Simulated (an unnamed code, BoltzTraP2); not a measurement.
## Carriers in ZnO (zincite)

Aim: where do the bands of ZnO (zincite) have their extrema, how heavy are electrons and holes, and what Seebeck coefficient follows?

Calculated with the unnamed code; DFT LDA, scalar-relativistic, plane waves, PAW.

**What experiment says.**

For ZnO, wurtzite (bulk crystal), “Band structure of ZnO from resonant x-ray emission spectroscopy” (2008, arxiv:0805.4641) quotes earlier work: band gap (fundamental direct gap at Gamma, experimental literature value) 3.4 eV [Rounded literature value quoted in passing for comparison with theory; sample, method and …].

Report form: the programs' logs are mostly left out.

**1. Set-up**

Symmetry: P6_3mc, No. 186, hexagonal system. Conventional cell: a = 3.249 Å, b = 3.249 Å, c = 5.206 Å, α = 90.00°, β = 90.00°, γ = 120.00°. Nearest to Zn lie 4 O at 1.97 to 1.98 Å. Nearest to O lie 4 Zn at 1.97 to 1.98 Å. Farther neighbours and most contacts between anions are not listed.

**2. A first look on a coarse mesh**

A cheap first run: it tells metal from semiconductor and sets the mesh and the occupations of what follows.

Input file input.yaml:

```yaml
crystal:
  lattice:
    - [3.249308, 0.0, 0.0]
    - [-1.624654, 2.813983, 0.0]
    - [0.0, 0.0, 5.205709]
  atoms:
    - { symbol: Zn, position: [0.333333, 0.666667, 0.5] }
    - { symbol: Zn, position: [0.666667, 0.333333, 0.0] }
    - { symbol: O, position: [0.666667, 0.333333, 0.37901] }
    - { symbol: O, position: [0.333333, 0.666667, 0.87901] }
kpoints:
  mp_grid: { grid: [6, 6, 4] }
hamiltonian:
  xc: lda
scf:
  occupations: { method: gaussian, width: 0.05 }
output:
  forces: true
  stress: true
  eigenvalues: true
```

Started as:

```sh
$ dft run input.yaml --threads 4 --pin off --max-ram 9216MiB --backend cpu --events-out ev --progress --plain --runs-dir out
```

Run time: 0.65 s. Hardware: 4 threads of Arm Neoverse V2, shared host; peak memory 0.32 GiB.

A gap read on the k-mesh alone can miss the band edges.

This step gave:

| Item | Value |
| --- | --- |
| free energy | -7603.8835 eV |
| pressure | -7.077 GPa |
| energy per atom | -1900.9709 eV |
| volume per atom | 11.90 Å³ |
| VBM k | 0, 0, 0 |
| CBM k | 0, 0, 0 |
| gap on the ground-state mesh | 0.7338 eV |
| direct gap on the ground-state mesh | 0.7338 eV |

Force by atom:

| atom | x (eV/Å) | y (eV/Å) | z (eV/Å) | size |
| --- | --- | --- | --- | --- |
| Zn1 | 0.0000 | 0.0000 | -0.0514 | 0.0514 |
| Zn2 | 0.0000 | 0.0000 | -0.0514 | 0.0514 |
| O3 | 0.0000 | 0.0000 | 0.0513 | 0.0513 |
| O4 | 0.0000 | 0.0000 | 0.0513 | 0.0513 |

The cell starts stretched (-7.1 GPa), and the mesh shows a gap of 0.73 eV.

**3. Run at the given cell**

The cell keeps its given size, so that the results do not carry the functional's error in volume. The ions relax in it.

input.yaml, the sections that differ from step 2:

```yaml
kpoints:
  mp_grid: { grid: [9, 9, 6] }
scf:
  occupations: { method: gaussian, width: 0.02 }
output:
  forces: true
  stress: true
  eigenvalues: true
  populations: true
  write_density: true
  write_potential: true
  elf: true
  volumetric_format: npy
relax:
  adjacent_minimum: "off"
  f_tol: 0.001
  max_steps: 60
# crystal, hamiltonian: as in step 2
```

The job ended after 5.2 s (4 threads; peak memory 0.4 GiB).

Hardly anything moved in the relaxation; the energy changed by under 0.2 meV an atom.

This step gave:

| Quantity | Value |
| --- | --- |
| free energy | -7603.8862 eV |
| pressure | -7.084 GPa |
| energy per atom | -1900.9716 eV |
| gap on the ground-state mesh | 0.7347 eV |
| direct gap on the ground-state mesh | 0.7347 eV |

Valence density in the ac plane at fractional y = 0.333, with atoms of Zn and O within 0.2 Å of it. It is the smooth field of the valence electrons, not physical close to the nuclei.

Ten steps, logarithmic in the rise over the least value, from '0' (0 e/Å³) to '9' (40 e/Å³):
```
11111111357987421
11111111235665321
11111111123433211
01111100111221100
00111000001110000
00000000000000000
00000000000000000
00000000000000000
00000000000000000
00000000000000000
00000000000000000
00111000011111000
01111101112222110
11111111223443211
11111111245554321
10000012345665421
10000012345665421
00000011345655321
00000001234544311
00000000123332210
00000000112221100
00000000011111100
00000000112221100
00000000123333210
00000001235665321
00000001357987421
00000011368997521
```
Columns run along a (3.2 Å), rows up along c (5.2 Å). Atoms in or near the plane, at fractional coordinates: Zn at (0.67, 0.00), O at (0.67, 0.38).

Electrostatic potential energy in the ac plane at fractional y = 0.333, with atoms of Zn and O within 0.2 Å of it. With pseudopotentials it is smooth inside the atoms' cores, unlike the true potential.

Ten even steps from '_' (-37 eV) to '@' (11 eV):
```
@@@@@@@@@@@@%%**--..________::==##
@@@@@@@@@@@@%%##==::........--++##
@@@@@@@@@@@@@@%%**==--::::--==##%%
@@@@@@@@@@@@@@@@%%**++====++##%%@@
@@@@@@@@@@@@@@@@@@%%%%####%%@@@@@@
@@@@@@@@@@@@@@@@@@@@@@@@@@@@@@@@@@
@@@@@@@@@@@@@@@@@@@@@@@@@@@@@@@@@@
@@@@@@@@@@@@@@@@@@@@@@@@@@@@@@@@@@
@@@@@@@@@@@@@@@@@@@@@@@@@@@@@@@@@@
@@@@@@@@@@@@@@@@@@@@@@@@@@@@@@@@@@
@@@@%%%%%%@@@@@@@@@@@@@@@@@@@@@@@@
@@%%%%##%%%%@@@@@@@@@@@@@@@@@@@@@@
@@%%######%%@@@@@@@@%%##%%@@@@@@@@
@@%%######%%@@@@@@##==----++%%@@@@
@@%%%%##%%%%@@@@##--..____..==%%@@
@@@@%%%%%%@@@@@@++..________--##@@
@@@@@@@@@@@@@@@@++..________::##@@
@@@@@@@@@@@@@@@@**::______..--%%@@
@@@@@@@@@@@@@@@@%%++::....--**@@@@
@@@@@@@@@@@@@@@@@@%%**++++##@@@@@@
@@@@@@@@@@@@@@@@@@@@@@@@@@@@@@@@@@
@@@@@@@@@@@@@@@@@@%%%%####%%@@@@@@
@@@@@@@@@@@@@@@@%%**++++++++##%%@@
@@@@@@@@@@@@@@%%**==--::::--==##%%
@@@@@@@@@@@@@@##==::........--++##
@@@@@@@@@@@@%%**--..________::==##
%%@@@@@@@@@@%%++--..________::--**
```
Columns run along a (3.2 Å; values clipped at the 3rd and 97th percentile), rows up along c (5.2 Å). Atoms in or near the plane, at fractional coordinates: Zn at (0.67, 0.00), O at (0.67, 0.38).

ELF in the ac plane at fractional y = 0.333, with atoms of Zn and O within 0.2 Å of it. It is the smooth field of the valence electrons, not physical close to the nuclei.

Ten even steps from '0' (0.00) to '9' (0.83):
```
23555321100000011
24666421100000111
35676521111001111
35666531122222112
35665432112221112
24454321111111111
12333211000000001
11111110000000000
11111100000000000
11111110011111100
11121111123443211
11222112356776531
11222113689998752
11121124899999973
21111136999889985
21111147997458996
31111248996347997
31111247998668997
31001247899999986
21000135799999874
10000013456776542
10000011222222211
10000011111111111
11000111110001111
11111112100000111
11222111100000011
12343211100000011
```
Columns run along a (3.2 Å), rows up along c (5.2 Å). Atoms in or near the plane, at fractional coordinates: Zn at (0.67, 0.00), O at (0.67, 0.38).

**4. Band mesh and path**

A mesh of 24×24×12 points at fixed density shows where the extrema lie and feeds the interpolation.

Input file input.yaml:

```yaml
crystal:
  lattice:
    - [3.2493078425, 0.0, 0.0]
    - [-1.6246539213, 2.8139831364, 0.0]
    - [0.0, 0.0, 5.205709]
  atoms:
    - { symbol: Zn, position: [0.3333333333, 0.6666666667, 0.4991668338] }
    - { symbol: Zn, position: [0.6666666667, 0.3333333333, -0.0008331662] }
    - { symbol: O, position: [0.6666666667, 0.3333333333, 0.3798431662] }
    - { symbol: O, position: [0.3333333333, 0.6666666667, 0.8798431662] }
kpoints:
  mp_grid: { grid: [9, 9, 6] }
  band_path:
    path:
      - [[0.0, 0.0, 0.0], [0.5, 0.0, 0.0], [0.33333333, 0.33333333, 0.0], [0.0, 0.0, 0.0], [0.0, 0.0, 0.5], [0.5, 0.0, 0.5], [0.33333333, 0.33333333, 0.5], [0.0, 0.0, 0.5]]
      - [[0.5, 0.0, 0.5], [0.5, 0.0, 0.0]]
      - [[0.33333333, 0.33333333, 0.5], [0.33333333, 0.33333333, 0.0]]
    npoints: 8
hamiltonian:
  xc: lda
scf:
  occupations: { method: gaussian, width: 0.01 }
  n_extra_bands: 10
output:
  eigenvalues: true
  boltztrap: { nscf_kmesh: [24, 24, 12] }
checkpoint:
  read: start.run
  write: ck
  compress: false
  write_wavefunctions: false
  write_every: 100000
```

It took 10 s on 4 threads; peak memory 0.49 GiB; 40 s of CPU time.

Electronic bands along the path, in eV, zero at the Fermi level of the run; v1 is the highest filled band, c1 the lowest empty one:

| point | v4 | v3 | v2 | v1 | c1 | c2 |
| --- | --- | --- | --- | --- | --- | --- |
| Γ | -1.17 | -0.45 | -0.37 | -0.37 | 0.37 | 4.71 |
| halfway | -2.11 | -1.89 | -0.88 | -0.77 | 2.83 | 6.52 |
| M | -3.23 | -2.66 | -1.66 | -1.22 | 5.30 | 6.35 |
| halfway | -3.58 | -2.78 | -1.92 | -1.59 | 5.98 | 6.95 |
| K | -3.94 | -2.30 | -2.30 | -2.13 | 7.19 | 7.19 |
| halfway | -2.69 | -2.11 | -1.04 | -0.99 | 3.40 | 6.91 |
| Γ | -1.17 | -0.45 | -0.37 | -0.37 | 0.37 | 4.71 |
| halfway | -1.05 | -1.05 | -0.48 | -0.48 | 1.51 | 4.23 |
| A | -0.77 | -0.77 | -0.77 | -0.77 | 3.02 | 3.02 |
| halfway | -1.69 | -1.69 | -1.31 | -1.31 | 4.32 | 4.32 |
| L | -1.90 | -1.90 | -1.73 | -1.73 | 5.22 | 5.22 |
| halfway | -2.53 | -2.53 | -1.63 | -1.63 | 5.99 | 5.99 |
| H | -3.11 | -3.11 | -1.60 | -1.60 | 7.50 | 7.50 |
| halfway | -1.78 | -1.78 | -1.58 | -1.58 | 4.71 | 4.71 |
| A | -0.77 | -0.77 | -0.77 | -0.77 | 3.02 | 3.02 |
| jump to L | -1.90 | -1.90 | -1.73 | -1.73 | 5.22 | 5.22 |
| halfway | -2.62 | -2.42 | -1.50 | -1.42 | 5.01 | 6.00 |
| M | -3.23 | -2.66 | -1.66 | -1.22 | 5.30 | 6.35 |
| jump to H | -3.11 | -3.11 | -1.60 | -1.60 | 7.50 | 7.50 |
| halfway | -3.83 | -2.43 | -1.94 | -1.94 | 7.28 | 7.28 |
| K | -3.94 | -2.30 | -2.30 | -2.13 | 7.19 | 7.19 |

On this path the gap is direct, 0.73 eV, with the valence top at Γ and the conduction bottom at Γ.

**5. Effective masses**

Central differences along 13 directions give the curvature at each extremum. Two step lengths are used, which the caption names.

input.yaml, the sections that differ from step 4:

```yaml
kpoints:
  mp_grid: { grid: [9, 9, 6] }
output:
  eigenvalues: true
  eigenstates:
    kpoints:
      - [0.0, 0.0, 0.0]
      - [0.004137147, -0.002068574, 0.0]
      - [0.0, 0.003582875, 0.0]
      - [0.0, 0.0, 0.006628115]
      - [0.002925405, 0.001070772, 0.0]
      - [0.002925405, -0.003996177, 0.0]
      - [0.002925405, -0.001462702, 0.004686785]
      - [0.002925405, -0.001462702, -0.004686785]
      [... 98 more points cut here ...]
# crystal, hamiltonian, scf, checkpoint: as in step 4
```

It took 3.4 s on 4 threads; peak memory 0.38 GiB.

This step gave:

```yaml
gap: 0.7347 eV
least_direct_gap_at_the_extrema: 0.7347 eV
```

Principal masses from central differences at 0.008 and 0.03 1/Å; none where several bands meet, where no mass tensor could be fitted or where the gap at the point is too small for a parabola. Band extrema:

| band | point | k1 | k2 | k3 | valleys in the zone | degeneracy | E - E_VBM (eV) | direct gap there (eV) | m1 (m_e) | m2 (m_e) | m3 (m_e) | DOS mass of one valley (m_e) | conductivity mass (m_e) | non-parabolicity (1/eV) |
| --- | --- | --- | --- | --- | --- | --- | --- | --- | --- | --- | --- | --- | --- | --- |
| conduction | Γ | 0 | 0 | 0 | 1 | 1 | 0.7347 | 0.7347 | 0.135 | 0.135 | 0.139 | 0.136 | 0.136 | - |
| valence | Γ | 0 | 0 | 0 | 1 | 2 | 0 | 0.7347 | - | - | - | - | - | - |

Cartesian directions of the cell. Directional masses, by row:

| band | point | branch from the edge | offset from the edge (eV) | m along 100 (m_e) | m along 010 (m_e) | m along 001 (m_e) | m along 110 (m_e) | m along 101 (m_e) | m along 011 (m_e) | m along 111 (m_e) |
| --- | --- | --- | --- | --- | --- | --- | --- | --- | --- | --- |
| conduction | Γ | 1 | 0 | 0.135 | 0.135 | 0.139 | 0.135 | 0.137 | 0.137 | 0.136 |
| valence | Γ | 1 | 0 | 2.08 | 2.05 | 2.88 | 2.05 | 2.38 | 2.38 | 2.1 |
| valence | Γ | 2 | 0 | 0.149 | 0.149 | 2.88 | 0.149 | 0.285 | 0.285 | 0.218 |
| valence | Γ | 3 | 0.0842 | 2.1 | 2.1 | 0.151 | 2.1 | 0.283 | 0.283 | 0.4 |

Band alignment, in eV, zero at the valence-band maximum:

|  | energy (eV) |
| --- | --- |
| conduction Γ | 0.73 |
| valence Γ | 0.00 |
| valence Γ | 0.00 |
| valence Γ | -0.08 |

The refined gap is 0.735 eV, within a few meV of the value on the ground-state mesh.

[end of part 1 of 2]

[Launcher and loader lines and one remark on files are left out of these logs.]

[Logs are printed without paths, hosts, clocks, repeated set-up lines and the standing remarks that a program may print on its own settings, such as how far it seeks lower states.]

[Hosts, paths, dates, database ids (printed as entryN), source tags and the programs' standing remarks are cut or masked in the printed files.]
